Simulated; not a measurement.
# YCoC: exchange against strain, a fit and a prediction

One exchange coupling of YCoC was computed for several values of isotropic strain. Fit a simple law to all rows but one, and predict the row left out.

Calculated with an electronic-structure code; PBEsol; plane-wave spin-polarised DFT, collinear, PAW, exchange couplings from one run's states; PAW set soft_1.

### Step 1. The structure

It takes space group P4/mmm (No. 123, tetragonal). The conventional cell has a = 3.568 Å, b = 3.568 Å, c = 3.619 Å, α = 90.00°, β = 90.00°, γ = 90.00°. Y has 4 C at 2.52 Å nearest. Co has 2 C at 1.81 Å nearest. Nearest to C lie 2 Co at 1.81 Å and 4 Y at 2.52 Å. Farther neighbours are not listed.

As a file:

```cif
data_structure
_symmetry_space_group_name_H-M 'P4/mmm'
_symmetry_Int_Tables_number 123
_cell_length_a 3.5679
_cell_length_b 3.5679
_cell_length_c 3.6191
_cell_angle_alpha 90.000
_cell_angle_beta 90.000
_cell_angle_gamma 90.000
_cell_volume 46.07
loop_
_atom_site_label
_atom_site_type_symbol
_atom_site_symmetry_multiplicity
_atom_site_Wyckoff_symbol
_atom_site_fract_x
_atom_site_fract_y
_atom_site_fract_z
_atom_site_occupancy
Y1 Y 1 a 0.00000 0.00000 0.00000 1
Co1 Co 1 d 0.50000 0.50000 0.50000 1
C1 C 1 c 0.50000 0.50000 0.00000 1
```

### Step 2. The reference run

Contents of input.yaml:

```yaml
crystal:
  lattice:
    - [7.135866, 0.0, 0.0]
    - [3.567933, 3.567933, 0.0]
    - [3.567933, 0.0, 3.619114]
  atoms:
    - { symbol: "Y", position: [0.0, 0.0, 0.0] }
    - { symbol: "Y", position: [0.5, 0.0, 0.0] }
    - { symbol: Co, position: [0.75, 0.5, 0.5], spin: 0.5 }
    - { symbol: Co, position: [0.25, 0.5, 0.5], spin: -0.5 }
    - { symbol: C, position: [0.0, 0.5, 0.0] }
    - { symbol: C, position: [0.5, 0.5, 0.0] }
magnetization:
  spin_polarized: true
kpoints:
  mp_grid: { grid: [6, 12, 12] }
  band_path:
    path:
      - [0.0, 0.0, 0.0]
      - [1.0, 0.5, 0.5]
      - [1.0, 0.5, 0.75]
      - [0.5, 0.0, 0.5]
      - [0.0, 0.0, 0.0]
      - [0.0, 0.0, 0.5]
      - [0.2570209315, 0.0, 0.6285104657]
    npoints: 11
hamiltonian:
  xc: pbesol
  pseudopotentials: { kind: paw, paw: { folder: soft_1 }, xc_functional: pbe }
scf:
  occupations: { method: fermi_dirac, width: 0.1 }
  lower_state_search: "off"
output:
  write_bands: true
  eigenstates:
    nscf_kmesh: { grid: [6, 12, 12] }
    top_band: c64
    exchange_couplings: { magnetic: [{ species: Co }] }
checkpoint:
  read: ground.run
```

Started as:

```console
dft run input.yaml --threads 4 --pin off --max-ram 8192MiB --backend cpu --events-out ev --progress --plain --runs-dir out
```

Numbers of over 12 decimals in the logs are rounded to 6 here.

Output:

```text
[...]
k-point 0 ↑: bands = [... 28 lower, 11.2485, 11.3535, 11.6044, 11.6044, 11.7086, 12.5590, 12.9365, 13.5531, ... 3 higher]
  k-point 1 ↑: bands = [... 28 lower, 11.2463, 11.3572, 11.7091, 11.8814, 11.8814, 12.5481, 13.3614, 13.5166, ... 3 higher]
  k-point 2 ↑: bands = [... 28 lower, 11.2092, 11.3711, 11.7114, 12.4218, 12.4218, 12.4756, 13.4104, 14.1169, ... 3 higher]
  k-point 99 ↓: bands = [... 28 lower, 10.8403, 10.9641, 11.2327, 11.6101, 12.9216, 13.1142, 13.1555, 13.5609, ... 3 higher]
[key lines of the parts left out:]
SCF converged after 3 iterations
Magnetization: -0.0000 μB (32.0000 up, 32.0000 down)
Free energy (F): -18271.347569 eV
Fermi energy:    12.057661 eV
```

Run time: 5.9 min. Hardware: 4 threads of AMD EPYC 9R45, shared host; peak memory 2.9 GiB.

The state is antiferromagnetic, the couplings are taken by the formula for constrained moments, and E = −Σ J_ij e_i·e_j over ordered pairs of unit vectors. The series follows the Co–Co pairs at 3.62 Å that are the strongest in this run. The other runs scale the cell and the atoms with it by 1 + ε, without relaxing, and converge the same order anew.

### Step 3. The series

| strain ε (%) | J (meV) | mean-field temperature (K) | largest moment (μB) | cheapest rotation on the mesh | gap |
| --- | --- | --- | --- | --- | --- |
| -1 | -2.173 | 49.3 | 0.29 | not negative | none |
| 0 | -5.598 | 124 | 0.48 | not negative | none |
| +1 | ? | ? | ? | ? | ? |
| +2 | -11.62 | 250 | 0.71 | not negative | none |
| +4 | -16.62 | 348 | 0.89 | not negative | none |

Not in the table, since the run failed, left the order or spin state, lacked empty bands or strained the cell another way: isotropic strain -2 % and isotropic strain -4 %. The cheapest rotation is the lowest energy of a small turn of the moments; a negative one marks a state that is not the lowest by its couplings. Wanted: J at strain ε = +1 %.

### Step 4. The fit

J is a net of several terms, and no law is assured; as a first guess try a power of the distance, |J| ∝ d^(−n), a straight line of ln|J| against ln(1 + ε): ln|J| = a + b ln(1 + ε), with n = −b.

| x = ln(1 + ε) | y = ln\|J\| | x − x̄ | y − ȳ | fit |
| --- | --- | --- | --- | --- |
| -0.01005 | 0.7761 | -0.0223 | -1.16 | 1.069 |
| 0 | 1.722 | -0.0122 | -0.218 | 1.462 |
| 0.01980 | 2.453 | 0.00756 | 0.512 | 2.236 |
| 0.03922 | 2.811 | 0.0270 | 0.870 | 2.995 |

With x̄ = 0.01224 and ȳ = 1.940, least squares gives b = Σ(x − x̄)(y − ȳ)/Σ(x − x̄)² = 39.09 and a = ȳ − b x̄ = 1.462. At x = 0.009950 the line gives y = 1.851, so J = -6.37 meV.

### Step 5. Results

- J predicted by the fit: -6.37 meV
- J of the withheld run: -8.74 meV
- mean-field temperature of the withheld run: 191 K
- largest moment of the withheld run: 0.606 μB
- its cheapest rotation and gap: not negative, none

**Reading.** The fit predicts -6.37 meV, and the withheld run gave -8.74 meV: a miss of 27 %. The line holds the rows used within 35 % of J, so this law does not describe the series. No exponent is read from so poor a fit.

To bear in mind: Computed site moments are counted inside spheres whose size follows the cell. Atoms were strained with the cell and not relaxed. Temperatures are mean-field values for classical spins, which lie above the model's own transition. Against total energies, these couplings put the other orders at 2.5 meV («antiferro q=(0,0,1/2) +−», self-consistent 1.5) a magnetic atom above «antiferro q=(1/2,1/2,1/2) +−» (free energies at a smearing of 0.1 eV; pairs out to 11.8 Å, the last 1 Å of which moves the sums by up to 0.25 meV; q in fractions of the reciprocal vectors of the smallest cell). Against total energies, removing the moments altogether costs 2.5 meV a magnetic atom in free energy at this smearing and 6.1 meV at zero width, no more than the order of the 16 meV that disordering costs in the model, so a model of fixed moments is doubtful. The cell is a computed entry of a database, at its computed volume; whether it is the phase that this substance takes at low temperature was not checked, so the results belong to this structure alone. The program's own search for lower states was off in the run that this rests on.

[Logs and program files are shortened in this print: banners, set-up blocks, solver, clock and traceback lines can be left out without a mark of their own.]

[Logs are printed without paths, hosts, clocks, repeated set-up lines and the standing remarks that a program may print on its own settings, such as how far it seeks lower states.]

[Hosts, paths, dates, database ids (printed as entryN), source tags and the programs' standing remarks are cut or masked in the printed files.]

[Where a cell is said to come from a database of computed structures, the database is the Materials Project.]
